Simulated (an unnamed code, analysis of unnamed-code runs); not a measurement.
## Where N_Si puts its levels in the gap of Si (Fd-3m)

Wanted: the transition levels of a substitutional impurity in Si (Fd-3m), from a cell of 216 host atoms with 1 Si taken out and 1 N put in.

Program: the unnamed code. Level of theory: place-levels on r2SCAN runs: charge-transition levels and formation energies with image-charge correction and potential alignment at the atomic sites. Results are calculated unless marked as measured.

Experimental background.

“Enhanced near-infrared absorber: two-step fabricated structured black silicon and its device application” (2018, pmc:6179974) reports for Si, diamond cubic, by absorptance spectroscopy with Tauc analysis (unstructured n-type silicon wafer, reference for black silicon, 300 K): band gap (indirect optical gap from Tauc plot of Kubelka-Munk function) 1.12 eV [Extrapolated Tauc tangent of Kubelka-Munk function at room temperature; phonon-assisted …].

## 1. Starting point

The cell holds 216 atoms: 215 Si and 1 N. Its edges and angles: a = 16.333 Å, b = 16.333 Å, c = 16.333 Å, α = 90.0°, β = 90.0°, γ = 90.0°. It derives from Si (space group Fd-3m). Nearest the centre at fractional (0.417, 0.417, 0.417): N109 at 0.00 Å, Si105 at 2.36 Å, Si107 at 2.36 Å, Si106 at 2.36 Å, Si108 at 2.36 Å, Si16 at 3.85 Å, Si78 at 3.85 Å, Si31 at 3.85 Å.

Known beforehand: the electronic dielectric constant, 13.32, and the static one, 13.32, computed on the host (DFPT, PBEsol, on the r2SCAN cell), and a cell off the functional's own equilibrium shifts the ionic part.

The cell's shortest repeat is 16.3 Å.

## 2. The runs of each charge state

Levels follow from differences of total energies between charge states, each relaxed by itself.

Each atom starts 0.05 Å or so off its site in a random direction: a symmetric start keeps its symmetry, and would miss off-centre moves and Jahn–Teller distortions. Forces are taken at the zone centre alone. The cell holds 1 electron more than the neutral one, with a uniform background that keeps it neutral on the whole.

The sampling was tested on the host first: at the k-points planned (1x1x1 Gamma-centred) its energy lies 0.013 eV an atom from the dense-mesh value, under the bound of 0.02 eV set for this test; that bounds the host's error, not the defect's.

One state's input; the others differ in charge, spin, start and seed, and in occupations where the table says so.

File qm1.relax_smeared/input.yaml:

```yaml
crystal:
  lattice:
    - [16.33273869, 0.0, 0.0]
    - [0.0, 16.33273869, 0.0]
    - [0.0, 0.0, 16.33273869]
  atoms:
    - { symbol: Si, position: [0.0, 0.0, 0.0] }
    - { symbol: Si, position: [0.0, 0.16666667, 0.16666667] }
    - { symbol: Si, position: [0.16666667, 0.0, 0.16666667] }
    - { symbol: Si, position: [0.16666667, 0.16666667, 0.0] }
    - { symbol: Si, position: [0.08333333, 0.08333333, 0.08333333] }
    - { symbol: Si, position: [0.08333333, 0.25, 0.25] }
    - { symbol: Si, position: [0.25, 0.08333333, 0.25] }
    - { symbol: Si, position: [0.25, 0.25, 0.08333333] }
    - { symbol: Si, position: [0.0, 0.0, 0.33333333] }
    - { symbol: Si, position: [0.0, 0.16666667, 0.5] }
    - { symbol: Si, position: [0.16666667, 0.0, 0.5] }
    - { symbol: Si, position: [0.16666667, 0.16666667, 0.33333333] }
    - { symbol: Si, position: [0.08333333, 0.08333333, 0.41666667] }
    - { symbol: Si, position: [0.08333333, 0.25, 0.58333333] }
    - { symbol: Si, position: [0.25, 0.08333333, 0.58333333] }
    - { symbol: Si, position: [0.25, 0.25, 0.41666667] }
    - { symbol: Si, position: [0.0, 0.0, 0.66666667] }
    - { symbol: Si, position: [0.0, 0.16666667, 0.83333333] }
    - { symbol: Si, position: [0.16666667, 0.0, 0.83333333] }
    - { symbol: Si, position: [0.16666667, 0.16666667, 0.66666667] }
    - { symbol: Si, position: [0.08333333, 0.08333333, 0.75] }
    - { symbol: Si, position: [0.08333333, 0.25, 0.91666667] }
    - { symbol: Si, position: [0.25, 0.08333333, 0.91666667] }
    - { symbol: Si, position: [0.25, 0.25, 0.75] }
    - { symbol: Si, position: [0.0, 0.33333333, 0.0] }
    - { symbol: Si, position: [0.0, 0.5, 0.16666667] }
    - { symbol: Si, position: [0.16666667, 0.33333333, 0.16666667] }
    - { symbol: Si, position: [0.16666667, 0.5, 0.0] }
    - { symbol: Si, position: [0.08333333, 0.41666667, 0.08333333] }
    - { symbol: Si, position: [0.08333333, 0.58333333, 0.25] }
[... 78 lines left out ...]
    - { symbol: "N", position: [0.41666667, 0.41666667, 0.41666667] }
[... 101 lines left out ...]
    - { symbol: Si, position: [0.83333333, 0.66666667, 0.83333333] }
    - { symbol: Si, position: [0.83333333, 0.83333333, 0.66666667] }
    - { symbol: Si, position: [0.75, 0.75, 0.75] }
    - { symbol: Si, position: [0.75, 0.91666667, 0.91666667] }
    - { symbol: Si, position: [0.91666667, 0.75, 0.91666667] }
    - { symbol: Si, position: [0.91666667, 0.91666667, 0.75] }
  host:
    repeats: [3, 3, 3]
    atoms:
      - { symbol: Si, position: [0.0, 0.0, 0.0] }
      - { symbol: Si, position: [0.0, 0.5, 0.5] }
      # ... 6 more atoms of the perfect host
total_charge: -1
basis:
  ecutwfc: 500
  xc_grid: 2
hamiltonian:
  xc: r2scan
kpoints:
  mp_grid: { grid: [1, 1, 1] }
scf:
  occupations: { method: fermi_dirac, width: 0.01 }
  max_iter: 60
output:
  forces: true
  charged_corrections:
    epsilon: 13.32
    static_epsilon: 13.32
    defect_position: [0.416667, 0.416667, 0.416667]
relax:
  f_tol: 0.01
  max_steps: 80
  random_displacement: { amplitude: 0.05, seed: 4743 }
checkpoint:
  write: "../qm1.relax_smeared.run"
  compress: false
  write_wavefunctions: true
  write_every: 100000
```

Launch:

```
$ dft run input.yaml --threads 12 --pin off --max-ram 56524MiB --backend cuda --events-out ev --progress --plain --runs-dir out
```

The run of this state that the levels use, under r2SCAN:

File qm1.point/input.yaml:

```yaml
crystal:
  checkpoint: "../qm1.relax_smeared.run"
  host: checkpoint
total_charge: -1
basis:
  ecutwfc: 500
  xc_grid: 2
hamiltonian:
  xc: r2scan
kpoints:
  mp_grid: { grid: [1, 1, 1] }
scf:
  occupations: { method: fermi_dirac, width: 0.01 }
  max_iter: 60
output:
  forces: true
  eigenvalues: true
  charged_corrections:
    epsilon: 13.32
    static_epsilon: 13.32
    defect_position: [0.416667, 0.416667, 0.416667]
  eigenstates: { localisation: true }
  populations: true
  band_densities: [{ bands: [v1, v1] }, { bands: [c1, c1] }]
  write_density: true
  write_potential: true
  volumetric_format: npy
checkpoint:
  read: "../qm1.relax_smeared.run"
  write: "../qm1.point.run"
  compress: false
  write_wavefunctions: false
  write_every: 100000
```

Relaxations under r2SCAN at the zone centre alone; times on 1 × NVIDIA GB200 with 12 threads of Arm Neoverse V2, shared host:

| charge | moment (μB) | occupations | outcome | steps | largest displacement against the far atoms (Å) | time |
| --- | --- | --- | --- | --- | --- | --- |
| 0 | 1 | fermi-dirac | converged | 6 | 0.33 | 27 s |
| −1 | 0 | fermi-dirac | converged | 6 | 0.33 | 17 s |
| −1 | 2 | fermi-dirac | converged | 6 | 0.33 | 30 s |

Single points under r2SCAN at the zone centre alone; times on 1 × NVIDIA GB200 with 12 threads of Arm Neoverse V2, shared host:

| charge | moment (μB) | occupations | outcome | time |
| --- | --- | --- | --- | --- |
| 0 | 1 | fermi-dirac | converged | 24 s |
| −1 | 0 | fermi-dirac | converged | 7.5 s |
| −1 | 2 | fermi-dirac | converged | 23 s |

Distances (Å) from N109 to the nearest atoms after relaxation with r2SCAN:

| charge | moment (μB) | 1. | 2. | 3. | 4. | 5. | 6. |
| --- | --- | --- | --- | --- | --- | --- | --- |
| −1 | 0 | Si 2.03 | Si 2.03 | Si 2.03 | Si 2.03 | Si 3.73 | Si 3.73 |
| −1 | 2 | Si 2.02 | Si 2.02 | Si 2.02 | Si 2.02 | Si 3.74 | Si 3.74 |
| 0 | 1 | Si 2.03 | Si 2.03 | Si 2.03 | Si 2.03 | Si 3.74 | Si 3.74 |

## 3. Levels against the band edges, r2SCAN

A charged cell interacts with its images and the background, and its potential has another zero than the host's. place-levels removes the first by a point-charge model, screened by the static dielectric constant since the ions have relaxed around the charge, and the second by comparing potentials at atoms far from the defect.

The host is a run of the defect-free crystal in the same cutoffs, grids and k-points, so that basis and sampling errors cancel in part in the differences. The host is run in a cell of 8 atoms on a matching mesh. Its band edges are searched through the zone by a band path, so the gap is smaller than, or equal to, that on the mesh. Chemical potentials are energies per atom of Si (diamond) and N (N2 molecule), run with the same functional and cutoff.

File levels.point.yaml:

```yaml
host:
  run: host.point.run
states: [q0_M1.point.run, qm1.point.run, qm1_M2.point.run]
geometry_from:
  q0_M1.point.run: q0_M1.relax_smeared.run
  qm1.point.run: qm1.relax_smeared.run
  qm1_M2.point.run: qm1_M2.relax_smeared.run
chemical_potentials:
  Si:
    energy: -639.066011
    dataset: "<sha256 of the dataset>"
  "N":
    energy: -384.812052
    dataset: "<sha256 of the dataset>"
epsilon: 13.32
static_epsilon: 13.32
vertical:
  - { from: qm1.point.run, to: qm1.point_neutral.run }
  - { from: qm1_M2.point.run, to: qm1_M2.point_neutral.run }
```

Launch:

```
$ dft place-levels levels.point.yaml -- --threads 12 --pin off --max-ram 56524MiB --backend cuda --max-vram 157GiB
```

Numbers of over 12 decimals in the logs are rounded to 6 here.

The log of the run:

```text
[... repeated set-up lines and file paths are left out, and long positions are rounded to six places ...]
(0/-1) 0.589 eV above the valence edge, 0.178 eV under the conduction edge
formation energy of charge 0: +1.542 eV with the Fermi level at the valence edge
formation energy of charge -1: +2.131 eV with the Fermi level at the valence edge
vertical -1 to 0: no energy, since no alignment is typed
  the change from vertical[0].from (qm1.point.run) to vertical[0].to (qm1.point_neutral.run): by its potential at epsilon 13.32 it stands at 0.417 0.417 0.417, with an rms radius of about 4.8 Å (2.8 2.8 2.8 Å across the planes of the cell's vectors); [...]
vertical -1 to 0: no energy, since no alignment is typed
  the change from vertical[1].from (qm1_M2.point.run) to vertical[1].to (qm1_M2.point_neutral.run): by its potential at epsilon 13.32 it stands at 0.417 0.417 0.417, with an rms radius of about 7.6 Å (4.4 4.4 4.4 Å across the planes of the cell's vectors); [...]
  edges by r2scan, gap 0.767 eV; the host is sampled to repeats of 16.33 Å
  the defect's cells are sampled to repeats of 16.33 Å, like sampling
  charge 0: +0.000 eV for its dipole among its images, +0.000 omitted
  charge -1: -137772.9963 eV with its correction of +0.105 eV, at epsilon 13.32, aligned at sites: -0.0110 eV, mean over 93 atomic sites at or beyond 8.17 Å from the defect at [0.4167, 0.4167, 0.4167], with +0.000000 for the charge's moments and without [...]
  charge -1: states[2] (qm1_M2.point.run) stands 0.334 eV higher, with a moment of 2.00 μB against 0.00
  states[2] (qm1_M2.point.run): levels filled in part (TS 0.019 eV): its energy is of no whole electron's
  of states[0] (q0_M1.point.run): its only k-point is the zone centre, where a defect's energies can be off by tenths of an eV or more: see "From the zone centre to a mesh" in the quickstart; stability_check_not_made
  of states[1] (qm1.point.run): its only k-point is the zone centre, where a defect's energies can be off by tenths of an eV or more: see "From the zone centre to a mesh" in the quickstart
  of states[2] (qm1_M2.point.run): it parts from the run at its places by a charge that spreads by about 4.4 Å along one vector (2.8 Å or more is wide), by its potential at epsilon 13.32, taken for that of held ions (one typed too small widens it), where the [...]
  of vertical[0].from (qm1.point.run): its only k-point is the zone centre, where a defect's energies can be off by tenths of an eV or more: see "From the zone centre to a mesh" in the quickstart
  of vertical[0].to (qm1.point_neutral.run): its only k-point is the zone centre, where a defect's energies can be off by tenths of an eV or more: see "From the zone centre to a mesh" in the quickstart; stability_check_not_made
  vertical[1].from (qm1_M2.point.run): levels filled in part (TS 0.019 eV): its energy is of no whole electron's
  of vertical[1].from (qm1_M2.point.run): its only k-point is the zone centre, where a defect's energies can be off by tenths of an eV or more: see "From the zone centre to a mesh" in the quickstart; [...]
  of vertical[1].to (qm1_M2.point_neutral.run): its only k-point is the zone centre, where a defect's energies can be off by tenths of an eV or more: see "From the zone centre to a mesh" in the quickstart; stability_check_not_made
```

The job ended after 0.98 s (12 threads of Arm Neoverse V2, shared host).

Levels between the charges placed, in eV above the valence top:

|  | gap (eV) | (0/−1) |
| --- | --- | --- |
| r2SCAN | 0.77 | 0.59 |

Corrections by state:

| charge | moment (μB) | image terms and alignment (eV) | band filling (eV) | ε used | over the lowest of its charge, as the program ranks them, band filling apart (eV) |
| --- | --- | --- | --- | --- | --- |
| 0 | 1.0 | 0.000 | - | - | 0.000 |
| −1 | 0.0 | 0.105 | - | 13.32 | 0.000 |
| −1 | 2.0 | 0.092 | - | 13.32 | 0.334 |

The charged structures listed were also run neutral, and place-levels reads from each pair, by the potential or the spins, how wide the charge is by which they differ; that can be the carrier of either run.

| charge | rms radius (Å) | spread where it is widest against the cell (Å) | wide from (Å) | reading |
| --- | --- | --- | --- | --- |
| −1 | 4.8 | 2.78 | 2.83 | narrow |

The neutral runs of these pairs need not share the spin of the lowest neutral state, and very wide values only mean spread over the cell.

From the program's caveats on the states, each cut to its opening words:

- charge 0 (1 μB), −1, −1 (2 μB): its only k-point is the zone centre, where a defect's energies can be off by tenths of an eV or more
- charge 0 (1 μB), −1 (2 μB): flagged: stability check not made
- charge −1 (2 μB): it parts from the run at its places by a charge that spreads by about 4.4 Å along one vector (2.8 Å or more is wide), by its potential at epsilon 13.32, taken [...]
- charge −1 (2 μB): its moments are held at its close (magnetization.spin_locking), by a field of 0.157 eV a Bohr magneton, and its energy and levels are of the state that this [...]

Chemical potentials of the elements' reference phases, run alike. Formation energies (elemental references), with the Fermi level at the valence top and at the conduction bottom (gap 0.77 eV):

| charge | at valence top (eV) | at conduction bottom (eV) | correction included (eV) |
| --- | --- | --- | --- |
| 0 | 1.54 | 1.54 | 0.00 |
| −1 | 2.13 | 1.36 | 0.10 |

```csv
Fermi level (eV),lowest formation energy (eV)
0.00,1.54
0.07,1.54
0.14,1.54
0.21,1.54
0.28,1.54
0.35,1.54
0.42,1.54
0.49,1.54
0.56,1.54
0.63,1.50
0.70,1.43
0.77,1.36
```

## 4. What came out

| Quantity | Value |
| --- | --- |
| gap of the host | 0.77 eV (r2SCAN) |
| level (0/minus 1) | 0.59 eV above the valence top |
| lowest of the charges placed, just above the valence top (0.02 eV) | 0 |
| lowest of the charges placed, just below the conduction bottom (0.02 eV) | −1 |
| lowest formation energy at mid-gap of the charges run, elemental references | 1.54 eV |

In words: Of the charges placed (−1 and 0), the lowest changes at 0.59 eV (0/−1) above the valence top, in a gap of 0.77 eV. Charges above 0 and below −1 were not placed, so these runs say nothing of levels that involve them. States placed: 0 at 1 μB; −1 at 0 μB and 2 μB. Other spin states or structures, where not listed, weren't placed. N is taken at its element; compounds, which aren't counted here, bound the chemical potentials and would shift these formation energies. What this leaves open: r2SCAN makes the gap too small and tends to spread out bound carriers; where a gas molecule sets a chemical potential or the host's formation energy, its binding is uncorrected.

Calculation against experiment:

```
                             quantity  measured           r2SCAN
band gap (least gap of the host) (eV)      1.12  0.77 (-0.35 eV)
```

Measured values from pmc:6179974 (2018).

Verdict: The band gap is off by -0.35 eV: fair agreement. Local and semilocal functionals usually give gaps below the measured ones. An optical gap can lie under the band gap by the exciton's binding. Zero-point and thermal motion shift the measured gap.

[Logs are printed without paths, hosts, clocks, repeated set-up lines and the standing remarks that a program may print on its own settings, such as how far it seeks lower states.]

[Hosts, paths, dates, database ids (printed as entryN), source tags and the programs' standing remarks are cut or masked in the printed files.]

[Where a table of states has a column of steps, it counts the stored structures, which are thinned; the runs took as many ionic steps or more.]

[A defect's name tells the site on which it was built; relaxed atoms can leave that site.]

[For some hosts the program warned that the k-mesh of the response run may be too coarse for force constants and the static dielectric constant; such warnings are not shown here.]
